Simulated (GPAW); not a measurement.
# LiBr: optical spectrum from first principles

Aim: the dielectric function of LiBr, and the optical constants that follow from it.

Main program and level: GPAW 26.7.0; DFT, PBE, plane-wave PAW (GPAW data sets), scalar-relativistic, RPA, optical limit.

### 1. The starting structure

The structure is cubic, space group Fm-3m (No. 225). The conventional cell has a = 5.501 Å, b = 5.501 Å, c = 5.501 Å, α = 90.00°, β = 90.00°, γ = 90.00°. Nearest to Br lie 6 Li at 2.75 Å. Nearest to Li lie 6 Br at 2.75 Å. Farther neighbours and most contacts between anions are not listed.

As a file:

```cif
data_structure
_symmetry_space_group_name_H-M 'P 1'
_symmetry_Int_Tables_number 1
_cell_length_a 3.8900
_cell_length_b 3.8900
_cell_length_c 3.8900
_cell_angle_alpha 60.000
_cell_angle_beta 60.000
_cell_angle_gamma 60.000
_cell_volume 41.62
loop_
_atom_site_label
_atom_site_type_symbol
_atom_site_fract_x
_atom_site_fract_y
_atom_site_fract_z
_atom_site_occupancy
Br1 Br 0.50000 0.50000 0.50000 1
Li2 Li 0.00000 0.00000 0.00000 1
```

### 2. Bands for the response

At the fixed density, many empty bands are solved on the mesh of the response, since the spectrum sums over them.

This step: DFT, PBE, plane-wave PAW (GPAW data sets), scalar-relativistic, bands at fixed density (GPAW 26.7.0).

Contents of nscf.py:

```python
from ase.dft.bandgap import bandgap
from gpaw import GPAW, FermiDirac

calc = GPAW('gs.gpw').fixed_density(kpts={'size': (11, 11, 11), 'gamma': True}, nbands=32, convergence={'bands': 26},
                                    occupations=FermiDirac(0.001), txt='nscf.txt')
print('gap (eV)', bandgap(calc, output=None)[0])
print('direct gap (eV)', bandgap(calc, direct=True, output=None)[0])
print('top band over the Fermi level (eV)', min(calc.get_eigenvalues(kpt=k)[25] for k in range(len(calc.get_ibz_k_points()))) - calc.get_fermi_level())
calc.write('full.gpw', mode='all')
```

Started as:

```bash
$ OMP_NUM_THREADS=1 python nscf.py
```

Numbers of over 12 decimals in the logs are rounded to 6 here.

The log of the run:

```text
Diagonalizing LCAO Hamiltonian
Converting LCAO to pw mode
convergence criteria:
- Maximum integral of absolute [eigenst]ate change: 4e-08 eV^2 / valence electron
maximum number of iterations: 150

SCF iterations
|iter     |      energy | eigst |  dens |
|iter:   1||             | +3.51 |       |
|iter:   2||             | +1.80 |       |
|iter:   3||             | -0.54 |       |
|iter:   4||             | -2.00 |       |
|iter:   5||             | -3.57 |       |
|iter:   6||             | -4.70 |       |
|iter:   7||             | -6.14 |       |
|iter:   8||             | -6.98 |       |
|iter:   9||             | -7.64c|       |
SCF steps: 9
  __  _  _
 | _ |_)|_||  |
 |__||  | ||/\| - 26.7.0

Versions:
  Python: 3.12.14
  ASE:    3.29.0
  Numpy:  2.5.5
  Scipy:  1.18.1
  Libxc:  7.0.0

Input parameters:
  mode=PW(ecut=500.0),
  convergence={'bands': 26},
  gpts=array([21, 21, 21]),
  kpts=MonkhorstPack(size=(11, 11, 11), gamma=True),
  maxiter=150,
  nbands=32,
  occupations=Occupations(name='fermi-dirac', width=0.001, fixmagmom=False),
  parallel={},
  xc=XC(name='PBE')

--- standard output ---
gap (eV) 4.930098
direct gap (eV) 4.936329
top band over the Fermi level (eV) 29.609118
```

Elapsed: 29 s, on 1 thread of Arm Neoverse V2, shared host; peak memory 0.17 GiB.

Read-outs, printed or worked out from the files:

* gap on the k-mesh: 4.930 eV
* direct gap on the mesh: 4.936 eV

### 3. Dielectric function, RPA

Local fields let the induced charge screen the field inside the cell, which as a rule lowers ε, most along directions where the density is uneven.

This step: DFT, PBE, plane-wave PAW (GPAW data sets), scalar-relativistic, RPA, optical limit (GPAW 26.7.0).

Contents of df.py:

```python
from gpaw.response.df import DielectricFunction

df = DielectricFunction('full.gpw', frequencies={'type': 'nonlinear', 'domega0': 0.03, 'omega2': 8},
                        ecut=50,
                        eta=0.15,
                        nbands=26,
                        txt='df.txt')
for direction in ['x']:
    df.get_dielectric_function(xc='RPA', direction=direction, filename=f'df_{direction}.csv')
```

Started as:

```bash
$ OMP_NUM_THREADS=1 python df.py
```

The log of the run:

```text
Using integrator: PointIntegrator
NonLinearFrequencyDescriptor(from 0.000 to 51.418 eV, 469 points)
Nonperiodic BCs:  [False False False]
Using integrator: PointIntegrator
NonLinearFrequencyDescriptor(from 0.000 to 51.418 eV, 469 points)
Nonperiodic BCs:  [False False False]

Calculating chi0 body with:
    Ground state adapter containing:
    Number of spins: 1
    Number of kpoints: 1331
    Number of irreducible kpoints: 56
    Number of completely occupied states: 4
    Number of partially occupied states: 4

    Linear response parametrization:
    q_c: [0.0, 0.0, 0.0]
    Number of frequency points: 469
    Planewave cutoff: 50.0
    Number of bands: 26
    Number of planewaves: 27
    Broadening (eta): 0.15

Integrating chi0 body.

Symmetries of q_c:
    Direct symmetries (Uq -> q): 48
    Indirect symmetries (TUq -> q): 0
In total 48 allowed symmetries.

56 groups of equivalent kpoints. 95.792637% reduction.

Integral kind: spectral function

Calculating chi0 optical extensions with:
    Ground state adapter containing:
    Number of spins: 1
    Number of kpoints: 1331
    Number of irreducible kpoints: 56
    Number of completely occupied states: 4
    Number of partially occupied states: 4

    Linear response parametrization:
    Number of frequency points: 469
    Planewave cutoff: 50.0
    Number of bands: 26
    Number of planewaves: 27
    Broadening (eta): 0.15
Integrating chi0 head and wings.

Symmetries of q_c:
    Direct symmetries (Uq -> q): 48
    Indirect symmetries (TUq -> q): 0
In total 48 allowed symmetries.

56 groups of equivalent kpoints. 95.792637% reduction.

Integral kind: spectral function wings
```

It took 4.3 s on 1 thread; peak memory 0.18 GiB.

This step gave:

```
electronic dielectric constant ε∞, mean over x, y and z (by symmetry where fewer were run) : 3.136
main peak of Im epsilon, first axis                                                        : 7.778 eV
```

The Im ε, E ∥ x has structure finer than the step of the table below, so its rows give means over 0.5 eV, whole bins alone (the curve runs from 0 to 14.0 eV). Peaks (eV: height): 7.04: 4.63, 7.79: 5.88, 8.89: 4.10.

Values under the direct gap are tails of Lorentzian lines. Im ε, E ∥ x against photon energy; means over each step:

photon energy (eV), Im ε, E ∥ x and a bar:
```
      0.5       0.00 
      1.0       0.01 
      1.5       0.02 
      2.0       0.02 
      2.5       0.03 
      3.0       0.04 
      3.5       0.06 
      4.0       0.08 
      4.5       0.14 #
      5.0       0.40 ##
      5.5       1.01 ######
      6.0       2.47 ################
      6.5       3.81 ########################
      7.0       3.91 #########################
      7.5       4.76 ##############################
      8.0       3.98 #########################
      8.5       3.11 ####################
      9.0       3.86 ########################
      9.5       3.51 ######################
     10.0       3.48 ######################
     10.5       3.12 ####################
     11.0       3.28 #####################
     11.5       2.71 #################
     12.0       2.60 ################
     12.5       1.63 ##########
     13.0       1.22 ########
     13.5       0.91 ######
```

Re ε, E ∥ x against photon energy:

photon energy (eV), Re ε, E ∥ x and a bar from the least value:
```
      0.0       3.14 ##################
      0.5       3.14 ##################
      1.0       3.17 ##################
      1.5       3.21 ##################
      2.0       3.27 ##################
      2.5       3.35 ###################
      3.0       3.47 ###################
      3.5       3.63 ####################
      4.0       3.85 #####################
      4.5       4.20 ######################
      5.0       4.76 #########################
      5.5       5.36 ###########################
      6.0       5.95 ##############################
      6.5       4.69 ########################
      7.0       4.07 ######################
      7.5       4.07 ######################
      8.0      -0.09 ###
      8.5       2.38 ##############
      9.0       1.33 ##########
      9.5       1.25 #########
     10.0       0.41 ######
     10.5       0.62 ######
     11.0       0.14 ####
     11.5      -0.16 ###
     12.0      -0.69 #
     12.5      -0.77 
     13.0      -0.85 
     13.5      -0.28 ###
```

The reflectivity at normal incidence, E ∥ x has structure finer than the step of the table below, so its rows give means over 0.5 eV, whole bins alone (the curve runs from 0 to 14.0 eV). Peaks (eV: height): 7.04: 22.4, 7.91: 30.7, 11.25: 28.3, 12.26: 39.5, 13.17: 38.9, 13.77: 30.9.

Table of reflectivity at normal incidence, E ∥ x by photon energy; means over each step:

```csv
photon energy (eV),"reflectivity at normal incidence, E ∥ x (%)"
0.5,7.77
1.0,7.87
1.5,8.04
2.0,8.28
2.5,8.62
3.0,9.09
3.5,9.72
4.0,10.6
4.5,11.9
5.0,13.9
5.5,16.2
6.0,19.7
6.5,20.6
7.0,20.1
7.5,23.1
8.0,23.8
8.5,16.1
9.0,21.1
9.5,20.0
10.0,22.7
10.5,21.0
11.0,24.9
11.5,25.9
12.0,31.4
12.5,34.2
13.0,36.2
13.5,28.5
```

Refractive index n and extinction k against photon energy:

```csv
photon energy (eV),n,k
0.0,1.77,0
0.5,1.77,0.00131
1.0,1.78,0.00269
1.5,1.79,0.00420
2.0,1.81,0.00596
2.5,1.83,0.00811
3.0,1.86,0.0109
3.5,1.90,0.0149
4.0,1.96,0.0211
4.5,2.05,0.0337
5.0,2.18,0.0836
5.5,2.32,0.207
6.0,2.49,0.492
6.5,2.33,0.854
7.0,2.25,1.00
7.5,2.29,1.08
8.0,1.36,1.39
8.5,1.77,0.879
9.0,1.66,1.19
9.5,1.56,1.09
10.0,1.40,1.24
10.5,1.37,1.12
11.0,1.32,1.27
11.5,1.12,1.19
12.0,1.06,1.34
12.5,0.721,1.14
13.0,0.577,1.09
13.5,0.594,0.793
```

Values under the direct gap are tails of Lorentzian lines. The loss function −Im 1/ε at q → 0, E ∥ x by energy loss; read off at these points:

```csv
energy loss (eV),"loss function −Im 1/ε at q → 0, E ∥ x"
0.000,0
0.250,2.3e-4
0.500,4.7e-4
0.750,7.1e-4
1.000,9.5e-4
1.250,0.00120
1.500,0.00146
1.750,0.00173
2.000,0.00202
2.250,0.00232
2.500,0.00264
2.750,0.00299
3.000,0.00338
3.250,0.00381
3.500,0.00430
3.750,0.00487
4.000,0.00557
4.250,0.00647
4.500,0.00781
4.750,0.0106
5.000,0.0160
5.250,0.0273
5.500,0.0324
5.750,0.0410
6.000,0.0591
6.250,0.0828
6.500,0.105
6.750,0.127
7.000,0.122
7.250,0.143
7.500,0.121
7.750,0.151
8.000,0.268
8.147,0.364
8.250,0.281
8.500,0.203
8.750,0.194
9.000,0.227
9.250,0.258
9.500,0.259
9.750,0.240
10.000,0.284
10.250,0.312
10.500,0.314
10.750,0.302
11.000,0.297
11.250,0.327
11.500,0.373
11.750,0.369
12.000,0.332
12.250,0.364
12.500,0.500
12.750,0.538
13.000,0.546
13.250,0.807
13.425,1.01
13.500,0.977
13.750,0.954
```

Optical constants at common wavelengths, from n + ik = √ε:

```csv
wavelength (nm),n,k,R (%),1/α
1550,1.78,0.002,7.8,58 µm
633,1.81,0.006,8.3,8.7 µm
532,1.82,0.007,8.5,5.8 µm
450,1.85,0.009,8.8,3.8 µm
405,1.87,0.011,9.1,2.8 µm
365,1.89,0.014,9.6,2.1 µm
248,2.18,0.084,13.9,236 nm
```

Below the direct gap, k and the depth come from the tails of the Lorentzian lines, not from transitions.

Rows near the edge hang on the gap, which this functional as a rule makes too small, and phonon-assisted absorption is left out.

### 4. Results

- electronic dielectric constant ε∞, mean over x, y and z (by symmetry where fewer were run) (RPA): 3.14
- main peak of Im epsilon, first axis: 7.78 eV

What this shows: At this level (PBE, RPA) LiBr has ε∞ = 3.14 and n = 1.78 at 1550 nm, and Im ε peaks at 7.8 eV. On the mesh the gap is 4.93 eV and the least direct gap 4.94 eV. Local fields change the static value along x from 3.71 to 3.14 (-15 %). Distinct maxima of Im ε, read by a parabola through the highest points, lie at 6.57 eV (4.1), 7.03 eV (4.6), 7.78 eV (5.9) and 8.90 eV (4.1). Excitons and phonon-assisted transitions are missing; PBE gaps are as a rule too small, which pulls the onset down and ε∞ up. The sum runs over mesh points, so small or evenly spaced maxima can still be ripples of the mesh.

[Machine, clock and banner lines and Python warnings are left out of the logs.]

[Logs are printed without paths, hosts, clocks, repeated set-up lines and the standing remarks that a program may print on its own settings, such as how far it seeks lower states.]

[Hosts, paths, dates, database ids (printed as entryN), source tags and the programs' standing remarks are cut or masked in the printed files.]
